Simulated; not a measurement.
# Bands by layer and vacuum level of bilayer HfNCl, part 2 of 3

How far below the vacuum do the levels of bilayer HfNCl lie, and where along the normal do they sit?

DFT, PBEsol, plane-wave PAW, default files, scalar-relativistic (the session's first sound run).

So far, gap on the k-mesh (eV): step 3 (relaxing the atoms) 2.20.

### 4. Layer-resolved bands, DOS and potential (continued)

Maxima picked by a test of local sharpness, so broad peaks and shoulders can be missing; peaks within 0.45 eV of a curve's cut are left out. Valence peaks, by row:

```
photon energy (eV)  binding energy (eV)  height (% of the maximum within 13 eV)  main shell  its share (%)
              21.2                3.857                                     100       Cl 3p           45.5
              21.2                1.758                                    84.5       Cl 3p          51.25
              21.2               0.6075                                    48.1        N 2p          65.38
              40.8                14.51                                   21.99       Cl 3s          69.55
              40.8                12.71                                   38.98        N 2s          60.39
              40.8                10.81                                   58.85       Hf 4f          88.67
              40.8                3.857                                     100        N 2p           59.4
              40.8                1.657                                   83.52        N 2p          72.86
              40.8               0.6075                                   75.77        N 2p          85.89
               900                10.81                                     100       Hf 4f           99.9
              1487                10.81                                     100       Hf 4f          99.86
              8048                14.56                                   22.78       Cl 3s          90.57
              8048                12.71                                   9.481        N 2s           29.6
              8048                10.81                                     100       Hf 4f          98.97
              8048                3.857                                   8.258       Hf 5d          68.35
```

The planar mean, electrostatic potential oscillates, so the rows of the table below give means over windows of 2.28 Å about each position, cut where the curve ends. Its maxima inside the range that stand out by 2 % of the span (Å: eV): 8.7: -1.67, 11.0: 1.08, 13.2: -1.74, 15.4: 5.83, 17.5: -1.74, 19.8: 1.08, 22.1: -1.67. Its minima: 8.0: -5.26, 10.0: -14.4, 11.9: -14.4, 13.9: -5.37, 16.8: -5.37, 18.8: -14.4, 20.8: -14.4, 22.8: -5.26.

From the valence-band maximum. The planar mean, electrostatic potential by z; means over each step:

```
z (Å)  planar mean, electrostatic potential (eV)
 1.14                                       6.56
 3.42                                       6.56
 5.70                                       6.38
 7.98                                      -2.18
10.26                                      -6.96
12.54                                      -7.81
14.82                                       1.52
17.10                                      -3.38
19.38                                      -7.04
21.66                                      -7.40
23.94                                       2.95
26.22                                       6.56
28.50                                       6.56
```

The intensity has structure finer than the step of the table below, so its rows give means over 1 eV, whole bins alone (the curve runs from -17.1 to 1.47 eV). Peaks (eV: height): Cl K-beta -3.2: 99.9; Cl K-beta, E along x -2.9: 107; Cl K-beta, E along y -2.9: 107; Cl K-beta, E along z -3.8: 98.3, -1.9: 94.8; Cl L2,3 -14.5: 99.7.

Shapes are the site's partial DOS without matrix elements, which overweights lines from ligand s bands. Intensity against emission energy less the core level's binding energy, zero at the valence-band maximum; means over each step; 7 of 10 lines; values in % of the unpolarised maximum:

```
emission energy less the core level's binding energy (eV)  Cl K-beta  Cl K-beta, E along x  Cl K-beta, E along y  Cl K-beta, E along z  Cl L2,3  Hf L-beta5    N K
                                                      -16      0.369                 0.340                 0.340                 0.428     8.23        16.7  0.134
                                                      -15      0.615                 0.509                 0.509                 0.828     61.3        22.3  0.421
                                                      -14      0.657                 0.550                 0.550                 0.871     49.6        27.9  0.482
                                                      -13      0.678                 0.637                 0.637                 0.760     8.99        31.5  0.725
                                                      -12      0.748                 0.738                 0.738                 0.769     2.37        31.2  0.516
                                                      -11      0.996                 0.978                 0.978                  1.03     1.30        28.8   2.14
                                                      -10       1.17                  1.15                  1.15                  1.22    0.714        27.4  0.873
                                                       -9       1.52                  1.50                  1.50                  1.56    0.411        28.7  0.468
                                                       -8       2.30                  2.27                  2.27                  2.36    0.295        34.0  0.646
                                                       -7       4.09                  4.05                  4.05                  4.19    0.236        44.4   1.22
                                                       -6       10.9                  10.9                  10.9                  10.9    0.308        61.0   7.12
                                                       -5       37.2                  34.0                  34.0                  43.5     1.32        81.1   34.4
                                                       -4       86.0                  83.1                  83.1                  91.9     2.08        96.4   79.5
                                                       -3       98.1                   105                   105                  83.5     1.31        98.3   62.2
                                                       -2       91.7                  92.7                  92.7                  89.6    0.487        87.7   80.8
                                                       -1       45.3                  44.7                  44.7                  46.7    0.193        70.7   89.4
                                                        0       14.4                  14.0                  14.0                  15.2    0.198        52.3   38.3
```

Sums over each group's atoms; left-over states aren't shared out by site. Site centres, by row:

```
       group  element  shell  occupied states  centre of occupied part (eV)  centre up to the window's top (eV)
     layer 1       Cl     3s            1.865                         -14.1                                 -14
     layer 1       Cl     3p            5.356                        -2.905                               -2.78
     layer 2       Hf     6s           0.4995                        -8.997                              -7.391
     layer 2       Hf     5d            2.509                        -5.066                              -1.211
     layer 2       Hf     4f            13.99                        -10.81                              -10.81
     layer 2        N     2s            1.415                        -12.32                              -12.08
     layer 2        N     2p            4.107                        -2.582                              -2.238
     layer 3        N     2s            1.415                        -12.32                              -12.07
     layer 3        N     2p            4.108                        -2.579                              -2.236
     layer 3       Hf     6s           0.5003                        -9.029                              -7.437
     layer 3       Hf     5d            2.515                        -5.084                              -1.222
     layer 3       Hf     4f            13.99                        -10.81                              -10.81
      middle       Cl     3s            3.728                        -14.15                              -14.04
      middle       Cl     3p             10.7                        -2.991                              -2.867
other layers       Hf     6s           0.9998                        -9.013                              -7.414
other layers       Hf     5d            5.024                        -5.075                              -1.216
other layers       Hf     4f            27.99                        -10.81                              -10.81
other layers        N     2s             2.83                        -12.32                              -12.08
other layers        N     2p            8.215                        -2.581                              -2.237
other layers       Cl     3s            1.865                         -14.1                                 -14
other layers       Cl     3p            5.356                        -2.905                               -2.78
```

Shapes are the site's partial DOS without matrix elements, which overweights lines from ligand s bands. Emission peaks, by row:

```
                line  energy (eV)  height (%)
           Cl K-beta       -3.257         100
           Cl K-beta       -2.308       97.27
Cl K-beta, E along x       -2.908       107.2
Cl K-beta, E along y       -2.908       107.2
Cl K-beta, E along z       -3.808       98.39
Cl K-beta, E along z       -1.958       94.95
             Cl L2,3       -14.56         100
          Hf L-beta5       -3.408         100
                 N K       -3.808       92.76
                 N K       -1.607       95.65
                 N K      -0.6075         100
      N K, E along x       -3.708        94.3
      N K, E along x       -1.508       111.6
      N K, E along x      -0.6575       75.08
      N K, E along y       -3.708        94.3
      N K, E along y       -1.508       111.6
      N K, E along y      -0.6575       75.08
      N K, E along z       -3.908       93.38
      N K, E along z       -1.907       83.59
      N K, E along z      -0.6075         150
```

The spectra weight each projected shell by its atomic cross section (Dirac–Hartree–Slater) and angular factor, for unpolarised light with the analyser at 90° from the beam. Broadening, on top of any smearing of the DOS itself: a Gaussian of 0.45 eV and a Lorentzian of 0.1 eV plus 0.03 times the binding energy (full widths), Fermi edge at 77 K. Each atom is damped by exp[−depth/(λ cos θ)], θ = 0° from the normal, λ from the universal curve. Curves are cut 10 eV under the photon energy, above any shell that the free atom's threshold puts out of reach, or at the lower edge of the window: 9.8 eV at 21.2 eV, 17.2 eV at 40.8 eV, 17.2 eV at 900 eV, 17.2 eV at 1486.7 eV and 17.2 eV at 8047.8 eV. A star in tables and legends marks shells that hold the states left over by the projection (0.3 % of the filled ones), a stand-in for orbitals that the files don't project on. Dipole terms alone, which is rough above 3 keV; no background, satellites or final-state effects.

Share of each shell in the spectrum's area (%), by photon energy:

```
shell  21.2 eV  40.8 eV  900 eV  1486.7 eV  8047.8 eV
Cl 3s      0.0      4.3     1.6        2.5       17.8
Cl 3p     45.5      5.0     1.9        1.9        2.6
Hf 6s      0.0      0.1     0.1        0.1        2.4
Hf 5d     21.0     23.0     1.2        2.4       12.5
Hf 4f      0.0     10.6    94.4       92.1       61.6
 N 2s      0.0      7.4     0.7        0.9        2.7
 N 2p     33.4     49.6     0.1        0.1        0.0
```

Regions along c: top from 19.8 to 26.9 Å, middle from 12.3 to 18.4 Å.

States with weight above 0.08 nearest the zero at K of the zone, within the window kept, -5.7 to 4.8 eV (levels that the program groups as degenerate share a row):

```
E (eV)  weight, total  weight, top  weight, middle
 -3.22           2.00         0.29            1.29
 -3.17           2.00         0.79            0.33
 -2.41           1.00         0.09            0.26
 -2.31           2.00         0.84            0.25
 -2.25           1.00         0.07            0.35
 -1.42           1.00         0.35            0.09
 -1.42           1.00         0.35            0.09
 -1.40           2.00         0.29            0.69
 -0.22           2.00         0.50            0.14
  2.21           2.00         0.50            0.31
```

States with weight above 0.08 nearest the zero at Γ of the zone, within the window kept, -5.7 to 4.8 eV (levels that the program groups as degenerate share a row):

```
E (eV)  weight, total  weight, top  weight, middle
 -2.53           1.00         0.28            0.24
 -2.08           1.00         0.22            0.45
 -1.52           2.00         0.07            1.54
 -1.43           2.00         0.55            0.73
 -1.39           2.00         0.94            0.10
 -1.36           2.00         0.45            0.93
 -0.21           1.00         0.26            0.19
  0.00           1.00         0.23            0.26
  3.33           2.00         0.49            0.52
  3.33           2.00         0.50            0.51
```

States with weight above 0.08 nearest the zero at M of the zone, within the window kept, -5.7 to 4.8 eV (levels that the program groups as degenerate share a row):

```
E (eV)  weight, total  weight, top  weight, middle
 -2.61           1.00         0.24            0.44
 -2.47           1.00         0.30            0.38
 -2.35           1.00         0.40            0.11
 -2.27           1.00         0.20            0.50
 -1.49           1.00         0.28            0.15
 -1.32           1.00         0.21            0.26
 -0.74           1.00         0.25            0.07
 -0.74           1.00         0.25            0.07
 -0.69           1.00         0.26            0.17
 -0.59           1.00         0.24            0.19
```

The largest force component on a free atom is 0.066 eV/Å. The relaxation held a dispersion term that this run leaves out, so the two needn't agree; the term doesn't enter the levels.

### 5. With spin–orbit coupling

This step: DFT, PBEsol, plane-wave PAW, default files, with spin-orbit coupling.

Spin–orbit coupling splits and shifts levels of heavy atoms, so the bands are solved again with spinors.

input.yaml

```yaml
crystal:
  lattice:
    - [3.5645868965, -3.0e-10, 0.0]
    - [-1.782293448, 3.0870228065, 0.0]
    - [0.0, 0.0, 30.7283645814]
  atoms:
    - { symbol: Cl, position: [0.0, 0.0, 0.7447945795] }
    - { symbol: Hf, position: [0.3333333333, 0.6666666667, 0.6868394016] }
    - { symbol: "N", position: [0.6666666667, 0.3333333333, 0.6726548718] }
    - { symbol: "N", position: [0.3333333333, 0.6666666667, 0.617208587] }
    - { symbol: Hf, position: [0.6666666667, 0.3333333333, 0.6030409667] }
    - { symbol: Cl, position: [0.0, 0.0, 0.5454709503] }
    - { symbol: Cl, position: [0.3333333333, 0.6666666667, 0.4545290497] }
    - { symbol: Hf, position: [0.6666666667, 0.3333333333, 0.3969590333] }
    - { symbol: "N", position: [0.0, 0.0, 0.382791413] }
    - { symbol: "N", position: [0.6666666667, 0.3333333333, 0.3273451282] }
    - { symbol: Hf, position: [0.0, 0.0, 0.3131605984] }
    - { symbol: Cl, position: [0.3333333333, 0.6666666667, 0.2552054205] }
kpoints:
  mp_grid: { grid: [12, 12, 1] }
  band_path:
    path:
      - [0.3333333333333, 0.3333333333333, 0.0]
      - [0.0, 0.0, 0.0]
      - [0.5, 0.0, 0.0]
      - [0.3333333333333, 0.3333333333333, 0.0]
    npoints: 20
scf:
  occupations: { method: fermi_dirac, width: 0.02 }
  n_extra_bands: 24
hamiltonian:
  xc: pbesol
  pseudopotentials: { kind: paw_fr }
output:
  forces: true
  write_potential: true
  volumetric_format: []
  fatbands: true
magnetization:
  noncollinear: true
  spin_orbit: true
```

Launch:

```bash
dft run input.yaml --threads 4 --pin off --max-ram 14336MiB --backend cpu --events-out ev --progress --plain --runs-dir out
```

Wall time 9.9 min (4 threads of Arm Neoverse V2, shared host); peak memory 5.2 GiB; 39 min of CPU time.

Numbers from this step:

- free energy: -68245.0444 eV
- Fermi energy: 4.907 eV
- gap on the k-mesh: 2.190 eV
- gap on the path: 2.190 eV
- least direct gap on the path: 2.404 eV
- valence top on path: 0 eV
- ionisation potential, upper face: 6.555 eV
- upper vacuum level less the lowest empty level (Kohn–Sham affinity): 4.365 eV
- ionisation potential, lower face: 6.555 eV

The electronic bands at the labelled points (eV, zero at the valence-band maximum; v1 is the highest filled band, c1 the lowest empty one):

```
  point     v4     v3     v2     v1    c1    c2    c3    c4
      K  -0.21  -0.21  -0.21  -0.21  2.19  2.19  2.19  2.19
halfway  -0.58  -0.58  -0.50  -0.50  3.51  3.51  3.55  3.55
      Γ  -0.21  -0.21   0.00   0.00  3.27  3.27  3.27  3.27
halfway  -0.50  -0.50  -0.44  -0.44  3.67  3.67  3.71  3.71
      M  -0.65  -0.65  -0.57  -0.57  3.38  3.38  3.43  3.43
halfway  -0.43  -0.43  -0.43  -0.43  2.63  2.63  2.63  2.63
      K  -0.21  -0.21  -0.21  -0.21  2.19  2.19  2.19  2.19
```

The two runs compared:

```
                                                                quantity  this run  base run  difference
                                   ionisation potential, upper face (eV)    6.5551    6.5599    -0.00480
upper vacuum level less the lowest empty level (Kohn–Sham affinity) (eV)    4.3651    4.3554     0.00970
                                                  gap on the k-mesh (eV)    2.1899    2.2045     -0.0146
```

On this path the gap is indirect, 2.19 eV, with the valence top at Γ and the conduction bottom at K. The least direct gap is 2.40 eV.

(Part 2 of 3 ends here.)

[Logs are printed without paths, hosts, clocks, repeated set-up lines and the standing remarks that a program may print on its own settings, such as how far it seeks lower states.]

[Hosts, paths, dates, database ids (printed as entryN), source tags and the programs' standing remarks are cut or masked in the printed files.]

[Maps of the electrostatic potential energy from the program leave out the sawtooth potential of an applied field or a dipole correction, so their vacuum need not be flat; work functions include it.]
